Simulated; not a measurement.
# Dielectric response of BeTe (110) films, part 3 of 3

Wanted: ε of zincblende BeTe (110) by finite fields on slabs, and the band edges against the vacuum where run.

Plane-wave DFT, PBE, built-in PAW (set soft_1); PAW set soft_1 (the session's first sound run).

So far, gap on the k-mesh (eV): step 2 (relaxation, 10 atoms, units 5) 1.57; step 18 (single point, 24 atoms, units 12, field 0.1 V/Å) 1.45; step 19 (atoms held, 24 atoms, units 12, field -0.1 V/Å) 1.45; step 21 (relaxing in the field, 24 atoms, units 12, field 0.05 V/Å) 1.56; step 22 (field on, atoms free, 24 atoms, units 12, field -0.05 V/Å) 1.56.

### Step 24. Electronic ε from the series

This step: plane-wave DFT, PBE, built-in PAW (set soft_1); permittivity from the thickness series, atoms held; PAW set soft_1.

Each added layer adds t(1 − 1/ε) to the dipole term, so the slope against thickness gives ε without a choice of where the film ends.

This step gave:

```yaml
slope: 0.8662
intercept_of_the_fit: 2.256 Å
eps_of_the_interior: 7.476
```

Table of equivalent conductor thickness by distance between the outer atoms:

```
distance between the outer atoms (Å)  equivalent conductor thickness (Å)
                                8.35                                9.49
                               14.39                                14.7
                               22.42                                21.7
```

By hand, from the thinnest and the thickest film: slope = (21.677 − 9.492) / (22.419 − 8.353) = 0.866, so ε = 1/(1 − 0.866) = 7.48.

### Step 25. Static ε from the series

This step: plane-wave DFT, PBE, built-in PAW (set soft_1); permittivity from the thickness series, atoms relaxed; PAW set soft_1.

The same fit for the relaxed films. The nearer its slope lies to 1, the more ε hangs on small errors.

This step gave:

```yaml
slope: 0.8852
intercept_of_the_fit: 2.299 Å
eps_of_the_interior: 8.707
```

Equivalent conductor thickness against distance between the outer atoms:

```
distance between the outer atoms (Å)  equivalent conductor thickness (Å)
                                8.35                                9.69
                               22.42                                22.1
```

By hand, from the thinnest and the thickest film: slope = (22.144 − 9.693) / (22.419 − 8.353) = 0.885, so ε = 1/(1 − 0.885) = 8.71. One nm of such a film has the capacitance of 3.9/8.71 = 0.45 nm of SiO₂ (its equivalent oxide thickness).

### Step 26. The bulk crystal

This step: plane-wave DFT, PBE, built-in PAW (set soft_1); PAW set soft_1.

System of this step: zincblende BeTe. Symmetry: F-43m, No. 216, cubic system. The conventional cell has a = 5.630 Å, b = 5.630 Å, c = 5.630 Å, α = 90.00°, β = 90.00°, γ = 90.00°. Nearest to Be lie 4 Te at 2.44 Å. Nearest to Te lie 4 Be at 2.44 Å. Farther neighbours and most contacts between anions are not listed.

Band edges are better read in the bulk than in a thin slab, where confinement and surface states shift them. The bulk run gives them against its mean potential.

File input.yaml:

```yaml
crystal:
  lattice:
    - [0.0, 2.815, 2.815]
    - [2.815, 0.0, 2.815]
    - [2.815, 2.815, 0.0]
  atoms:
    - { symbol: Be, position: [0.0, 0.0, 0.0] }
    - { symbol: Te, position: [0.25, 0.25, 0.25] }
kpoints:
  mp_grid: { grid: [10, 10, 10] }
  band_path: { path: [VBM, CBM], npoints: 1 }
hamiltonian:
  xc: pbe
  pseudopotentials: { kind: paw, paw: { folder: soft_1 } }
scf:
  occupations: { method: fixed }
  convergence: { dr2_threshold: 1.0e-09 }
output:
  eigenvalues: true
checkpoint:
  write: bulk.run
  compress: false
  write_wavefunctions: false
```

On the command line:

```console
> dft run input.yaml --threads 4 --pin off --max-ram 8192MiB --backend cpu --events-out ev --progress --plain --runs-dir out
```

The job ended after 2.5 s (4 threads of Intel Xeon Platinum 8375C at 2.90GHz (Ice Lake), shared host; peak memory 0.38 GiB; 7.4 s of CPU time).

This step gave:

- gap on the k-mesh: 1.985 eV
- gap along the path: 1.985 eV
- smallest direct gap along the path: 3.628 eV
- gap, the smaller of path and mesh: 1.985 eV

The gap is 1.98 eV.

### Step 27. Band edges against the vacuum, levels PBE

This step: plane-wave DFT, PBE, built-in PAW (set soft_1); band edges against the vacuum, bulk levels by PBE; PAW set soft_1.

System of this step: BeTe (110), 12 units. The cell holds 24 atoms: 12 Be and 12 Te. Cell: a = 3.981 Å, b = 5.630 Å, c = 39.896 Å, α = 90.0°, β = 90.0°, γ = 90.0°. It derives from BeTe (zincblende BeTe). Vacuum lies along c.

The averaged potential in the middle of the thickest slab ties the bulk's levels to the vacuum level.

File align.yaml:

```yaml
surface:
  bulk: { run: bulk.run }
  slab: { run: end12.run, axis: 3 }
  face: plus
  period: 1.99051
```

On the command line:

```console
> dft align-bands align.yaml -- --threads 4 --pin off
```

It took 0.07 s on 4 threads.

This step gave:

- ionisation energy: 5.092 eV
- electron affinity: 3.107 eV
- slab level shift: -0.06775 eV

Check by hand: ionisation energy less affinity, 5.09 − (3.11) = 1.98 eV, is the bulk gap at this level.

The program warns that the averaged potential varies by 0.03 eV in the slab's middle, which these edges carry as an error.

### Step 28. The bulk with HSE06, k-mesh 6×6×6

This step: plane-wave DFT, HSE06, built-in PAW (set soft_1); PAW set soft_1.

System of this step: zincblende BeTe. It takes space group F-43m (No. 216, cubic). The conventional cell has a = 5.630 Å, b = 5.630 Å, c = 5.630 Å, α = 90.00°, β = 90.00°, γ = 90.00°. Nearest to Be lie 4 Te at 2.44 Å. Nearest to Te lie 4 Be at 2.44 Å. Farther neighbours and most contacts between anions are not listed.

A hybrid functional removes part of the gap error, and is affordable in the small bulk cell.

input.yaml, the sections that differ from step 26:

```yaml
kpoints:
  mp_grid: { grid: [6, 6, 6] }
hamiltonian:
  xc: hse06
  pseudopotentials: { kind: paw, paw: { folder: soft_1 } }
scf:
  occupations: { method: fixed }
  convergence: { dr2_threshold: 1.0e-08 }
checkpoint:
  write: bulk-hse.run
  compress: false
  write_wavefunctions: false
# crystal, output: as in step 26
```

On the command line:

```console
> dft run input.yaml --threads 4 --pin off --max-ram 8192MiB --backend cpu --events-out ev --progress --plain --runs-dir out
```

Elapsed: 7 s, on 4 threads; peak memory 1.4 GiB.

Numbers from this step:

```
gap on the k-mesh : 2.657 eV
```

The gap is 2.66 eV.

### Step 29. Band edges against the vacuum, levels HSE06

This step: plane-wave DFT, PBE, built-in PAW (set soft_1); band edges against the vacuum, bulk levels by HSE06; PAW set soft_1.

System of this step: BeTe (110), 12 units. The cell holds 24 atoms: 12 Be and 12 Te. Cell: a = 3.981 Å, b = 5.630 Å, c = 39.896 Å, α = 90.0°, β = 90.0°, γ = 90.0°. It derives from BeTe (zincblende BeTe). Vacuum lies along c.

The same line-up with the hybrid's levels.

File align.yaml:

```yaml
surface:
  bulk: { run: bulk.run, levels_from: { run: bulk-hse.run } }
  slab: { run: end12.run, axis: 3 }
  face: plus
  period: 1.99051
```

On the command line:

```console
> dft align-bands align.yaml -- --threads 4 --pin off
```

It took 0.09 s on 4 threads.

Numbers from this step:

| Property | Result |
| --- | --- |
| ionisation energy | 5.543 eV |
| electron affinity | 2.886 eV |

Check by hand: ionisation energy less affinity, 5.54 − (2.89) = 2.66 eV, is the bulk gap at this level.

The program warns that the averaged potential varies by 0.03 eV in the slab's middle, which these edges carry as an error.

### Step 30. Varying the input

This step: plane-wave DFT, PBE, built-in PAW (set soft_1).

System of this step: BeTe (110), 5 units. The cell holds 10 atoms: 5 Be and 5 Te. Cell: a = 3.981 Å, b = 5.630 Å, c = 25.962 Å, α = 90.0°, β = 90.0°, γ = 90.0°. It derives from BeTe (zincblende BeTe). Vacuum lies along c.

A run with a changed input: it repeats the earlier run at 0.1 V/Å, 5 units with scf.occupations.method from fixed to tetrahedron_uncorrected and scf.lower_state_search to light.

File input.yaml:

```yaml
crystal:
  lattice:
    - [3.98101118, 0.0, 0.0]
    - [0.0, 5.63, 0.0]
    - [0.0, 0.0, 25.9620223562]
  atoms:
    - { symbol: Be, position: [0.5, 0.5536218402, 0.3639435891] }
    - { symbol: Te, position: [0.0, 0.7525813358, 0.3391375608] }
    - { symbol: Be, position: [0.0, -0.0212990091, 0.4204156917] }
    - { symbol: Te, position: [0.5, 0.2310449241, 0.422844078] }
    - { symbol: Be, position: [0.5, 0.4822644859, 0.4999999963] }
    - { symbol: Te, position: [0.0, 0.7358378961, 0.5000000046] }
    - { symbol: Be, position: [0.0, -0.0212991229, 0.5795842966] }
    - { symbol: Te, position: [0.5, 0.2310448239, 0.5771559292] }
    - { symbol: Be, position: [0.5, 0.5536216581, 0.6360564111] }
    - { symbol: Te, position: [0.0, 0.752581168, 0.6608624426] }
kpoints:
  mp_grid: { grid: [8, 6, 1] }
hamiltonian:
  xc: pbe
  pseudopotentials: { kind: paw, paw: { folder: soft_1 } }
scf:
  occupations: { method: tetrahedron_uncorrected }
  convergence: { dr2_threshold: 1.0e-10 }
  lower_state_search: light
efield:
  axis: 3
  dipole_correction: true
  ramp_position: 0.97
  ramp_width: 0.06
  amplitude: 0.1
output:
  write_potential: true
  write_density: true
  volumetric_format: npy
```

On the command line:

```console
> dft run input.yaml --threads 4 --pin off --max-ram 8192MiB --backend cpu --events-out ev --progress --plain --runs-dir out
```

It took 25 s on 4 threads; peak memory 1.4 GiB.

This step gave:

* gap on the k-mesh: 1.567 eV
* dipole along the normal: 0.1176 e·Å

```
                     quantity  this run  earlier run  difference
dipole along the normal (e·Å)    0.1176       0.1176      3.0e-6
       gap on the k-mesh (eV)     1.567        1.567      1.2e-6
```

Nothing in the table moves by 0.01 in its unit (for the dipole 0.5 % and 5e-5 e·Å). The run took 15 SCF cycles against 12.

### Step 31. A changed input: kpoints.mp_grid.grid = [12, 9, 1]

Another changed input: it repeats the earlier run at 0.1 V/Å, 5 units with kpoints.mp_grid.grid from [8, 6, 1] to [12, 9, 1].

input.yaml, as its differences from that of step 30:

```diff
@@ -17,3 +17,3 @@
 kpoints:
-  mp_grid: { grid: [8, 6, 1] }
+  mp_grid: { grid: [12, 9, 1] }
 hamiltonian:
@@ -22,5 +22,4 @@
 scf:
-  occupations: { method: tetrahedron_uncorrected }
+  occupations: { method: fixed }
   convergence: { dr2_threshold: 1.0e-10 }
-  lower_state_search: light
 efield:
```

The job ended after 41 s (4 threads; peak memory 1.7 GiB; 2.7 min of CPU time).

```
                     quantity  this run  earlier run  difference
dipole along the normal (e·Å)    0.1176       0.1176      7.8e-7
       gap on the k-mesh (eV)     1.567        1.567      4.7e-5
```

Nothing in the table moves by 0.01 in its unit (for the dipole 0.5 % and 5e-5 e·Å).

### Step 32. Outcome

```yaml
electronic_eps_from_the_thickness_series: 7.48
static_eps_from_the_thickness_series: 8.71
local_electronic_eps_middle_of_12_units: 7.48
ionisation_energy_levels_by_pbe: 5.09 eV
electron_affinity_levels_by_pbe: 3.11 eV
ionisation_energy_levels_by_hse06: 5.54 eV
electron_affinity_levels_by_hse06: 2.89 eV
```

In words: The films give an electronic ε of 7.48 and a static ε of 8.71. The slope of the series and the field inside the thickest film give 7.48 and 7.48, in agreement. Ions raise ε from 7.48 to 8.71. The static value rests on two thicknesses alone. HSE06 levels deepen the valence edge by 0.45 eV on the same PBE surface dipole. The alignment warns that the averaged potential still varies by 0.03 eV in the slab's middle, which the band edges carry as an error. The in-plane lattice constants are held at typed bulk values. Semilocal functionals tend to overestimate the electronic ε a little.

Computed beside measured:

| quantity | measured | PBE | HSE06 |
| --- | --- | --- | --- |
| band gap (least gap) (eV) | 2.7 | 1.98 (-0.72 eV) | 2.66 (-0.04 eV) |

Measured values from arxiv:cond-mat/9712266 (1997).

**Verdict.** For the band gap, of the levels listed nearest comes HSE06 (-0.04 eV) and farthest PBE (-0.72 eV). Spin-orbit coupling, left out here, can change the gap with such heavy elements. Zero-point and thermal motion shift the measured gap.

[Logs are printed without paths, hosts, clocks, repeated set-up lines and the standing remarks that a program may print on its own settings, such as how far it seeks lower states.]

[Hosts, paths, dates, database ids (printed as entryN), source tags and the programs' standing remarks are cut or masked in the printed files.]

[Maps of the electrostatic potential energy from the program leave out the sawtooth potential of an applied field or a dipole correction, so their vacuum need not be flat; planar profiles and work functions include it.]
